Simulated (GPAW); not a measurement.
# A GW chain in GPAW: GeS2 (P4_2/nmc)

Aim: the G0W0 gap of GeS2 (P4_2/nmc) on LDA, step by step.

Calculated with GPAW 26.7.0; LDA and many-body steps on it, plane waves.

Report form: the programs' logs are mostly left out.

## (1) The structure

It takes space group P4_2/nmc (No. 137, tetragonal). The conventional cell has a = 3.487 Å, b = 3.487 Å, c = 11.380 Å, α = 90.00°, β = 90.00°, γ = 90.00°. Nearest to Ge lie 4 S at 2.24 Å. Nearest to S lie 2 Ge at 2.24 Å. Farther neighbours and most contacts between anions are not listed.

The cell and positions are those that the Materials Project relaxed with its own functionals (PBE, PBE+U or r2SCAN), kept fixed.

## (2) Ground state

This step: GPAW 26.7.0; DFT, LDA, plane waves, PAW.

The ground-state density comes first.

run.py

```python
import json
import numpy as np
from gpaw.mpi import world
from ase import Atoms
from gpaw import GPAW, PW, FermiDirac

atoms = Atoms(['Ge', 'Ge', 'S', 'S', 'S', 'S'],
    cell=[[3.4873495500, 0.0000000000, 0.0000000000],
      [0.0000000000, 3.4873495500, 0.0000000000],
      [0.0000000000, 0.0000000000, 11.3804262100]],
    scaled_positions=[[0.0000000000, 0.0000000000, 0.5000000000],
      [0.5000000000, 0.5000000000, 0.0000000000],
      [0.0000000000, 0.5000000000, 0.8765436600],
      [0.0000000000, 0.5000000000, 0.3765436600],
      [0.5000000000, 0.0000000000, 0.6234563400],
      [0.5000000000, 0.0000000000, 0.1234563400]],
    pbc=(True, True, True))
calc = GPAW(mode=PW(450),
    xc='LDA',
    kpts={'size': (8, 8, 2), 'gamma': True},
    occupations=FermiDirac(0.001),
    nbands=-9,
    convergence={'density': 1e-6, 'bands': -3},
    maxiter=100,
    txt='gs.txt')
atoms.calc = calc
res = {'energy': atoms.get_potential_energy()}
kpts = calc.get_ibz_k_points()
res['kpts'] = kpts
res['eigenvalues'] = [calc.get_eigenvalues(kpt=k) for k in range(len(kpts))]
res['n_electrons'] = calc.get_number_of_electrons()
calc.write('gs.gpw')

if world.rank == 0:
    with open('result.json', 'w') as f:
        json.dump(res, f, default=lambda x: x.tolist())
```

Started as:

```bash
mpirun -n 4 gpaw python run.py
```

Run time: 11 s. Hardware: 4 MPI ranks of Arm Neoverse V2, shared host; peak memory 0.74 GiB.

This step gave:

| Quantity | Value |
| --- | --- |
| total energy | -30.65 eV |
| gap | 0.9066 eV |
| k of the valence top | 0.5, 0, 0 |
| k of the conduction bottom | 0, 0, 0 |
| least direct gap | 1.163 eV |

The gap is indirect, with the least direct gap 0.26 eV higher.

## (3) Empty states on the mesh, 4×4×1 mesh, 475 bands

The sums over transitions need many empty states on a uniform mesh; this step solves for them.

run.py

```python
import json
import numpy as np
from gpaw.mpi import world
from gpaw import GPAW

calc = GPAW('gs.gpw').fixed_density(kpts={'size': (4, 4, 1), 'gamma': True},
    parallel={'domain': 1, 'band': 1},
    txt='nscf.txt')
calc.diagonalize_full_hamiltonian(nbands=475)
calc.write('full.gpw', mode='all')
res = {}
kpts = calc.get_ibz_k_points()
res['kpts'] = kpts
res['eigenvalues'] = [calc.get_eigenvalues(kpt=k) for k in range(len(kpts))]
res['n_electrons'] = calc.get_number_of_electrons()

if world.rank == 0:
    with open('result.json', 'w') as f:
        json.dump(res, f, default=lambda x: x.tolist())
```

Started as:

```bash
mpirun -n 4 gpaw python run.py
```

Run time: 46 s. Hardware: 4 MPI ranks; peak memory 3 GiB; 3.1 min of CPU time.

Numbers from this step:

- gap: 0.9066 eV
- k of the valence top: 0.5, 0, 0
- k of the conduction bottom: 0, 0, 0
- least direct gap: 1.163 eV
- k points computed: 6
- lowest point of the top converged band, above the valence top: 119.0080 eV

On this mesh the gap is 0.907 eV.

## (4) Screening and self-energy, 4×4×1 mesh, 216 bands, screening to 78 eV

G0W0 replaces the xc potential by the self-energy, built once from these orbitals. Only a window of levels is corrected, while the sums run over the empty bands that the input names.

This step: G0W0 on LDA, plane waves, PAW.

run.py

```python
import json
import numpy as np
from gpaw.mpi import world
from gpaw.response.g0w0 import G0W0

gw = G0W0('full.gpw',
    filename='gw',
    kpts=[0, 3],
    bands=(14, 18),
    ecut=78,
    nbands=216,
    integrate_gamma='WS',
    ppa=True)
gw.calculate()
res = {mode: {k: v for k, v in r.items() if k != 'sigma_eskwn'}
       for mode, r in gw.all_results.items()}

if world.rank == 0:
    with open('result.json', 'w') as f:
        json.dump(res, f, default=lambda x: x.tolist())
```

Started as:

```bash
mpirun -n 4 gpaw python run.py
```

The job ended after 30 s (4 MPI ranks; peak memory 1.4 GiB; 2 min of CPU time).

This step gave:

```yaml
g0w0_gap_on_the_points_computed: 2.496 eV
least_direct_g0w0_gap_on_the_computed_points: 2.719 eV
z_at_the_valence_top: 0.7716
z_at_the_conduction_bottom: 0.7974
starting_gap_on_the_mesh: 0.9066 eV
k_of_the_valence_top: 0.5, 0, 0
k_of_the_conduction_bottom: 0, 0, 0
```

The gap on the mesh goes from 0.91 eV to 2.50 eV, a correction of +1.59 eV.

Limits: finite bands, cutoff and mesh; no spin-orbit coupling; coarse k mesh. v1 is the top filled band, c1 the lowest empty one. The levels before and after the correction (eV, zero at the valence-band top of each column):

```tsv
	conduction bottom	valence top
Kohn-Sham	0.91	0.00
G0W0	2.50	0.00
```

```tsv
	level	energy (eV)
Kohn-Sham	Γ v2-v1	-0.256
Kohn-Sham	Γ c1	0.907
Kohn-Sham	Γ c2	1.675
Kohn-Sham	(0.5 0 0) v2-v1	0.000
Kohn-Sham	(0.5 0 0) c1-c2	1.487
G0W0	Γ v2-v1	-0.223
G0W0	Γ c1	2.496
G0W0	Γ c2	3.017
G0W0	(0.5 0 0) v2-v1	0.000
G0W0	(0.5 0 0) c1-c2	3.075
```

## (5) Where the time went

Times are wall times on 4 MPI ranks of Arm Neoverse V2, shared host, good to a factor of about two.

```tsv
step	time	share	memory (GiB)
ground state	11 s	13 %	0.74
empty states on the mesh	46 s	53 %	3.0
screening and self-energy	30 s	35 %	1.4
```

## (6) Summary of results

| Quantity | Value |
| --- | --- |
| LDA gap | 0.91 eV, indirect |
| G0W0 gap on the mesh | 2.50 eV |
| GW settings | 4×4×1 mesh, 216 bands, screening to 78 eV, Godby-Needs plasmon pole |
| known limits | not at the basis limit; no spin-orbit coupling; coarse k mesh |

What this shows: G0W0 moves the gap on the mesh from 0.91 eV to 2.50 eV (+1.59 eV), with Z of 0.77 and 0.80 at the edges. Only 2 of the mesh's irreducible points were corrected, so a valley elsewhere could overtake. The dearest step here is «empty states on the mesh». Bands and cutoff are finite, so the gap is not at the basis limit. The miss can reach some tenths of an eV and take either sign; the mesh is an error of its own. These stock PAW sets were not made for GW; the filled d or f shell of Ge lies in the frozen core, which bears on start and correction. In the G0W0 run levels were corrected at 2 k points alone, so a gap called «on the mesh» is the least over those, and an edge elsewhere would be missed. The 4×4×1 mesh is coarse for this cell, which bears on the long-range parts of exchange and screening. The many-body steps are scalar-relativistic: spin-orbit coupling is not in them.

[Paths, hosts, dates, memory and timing lines, banners, echoed tables and standing remarks are left out of the program output.]

[Logs are printed without paths, hosts, clocks, repeated set-up lines and the standing remarks that a program may print on its own settings, such as how far it seeks lower states.]

[Runs of the session that timed out or met a known fault of the program may be left out.]

[Hosts, paths, dates, database ids (printed as entryN), source tags and the programs' standing remarks are cut or masked in the printed files.]
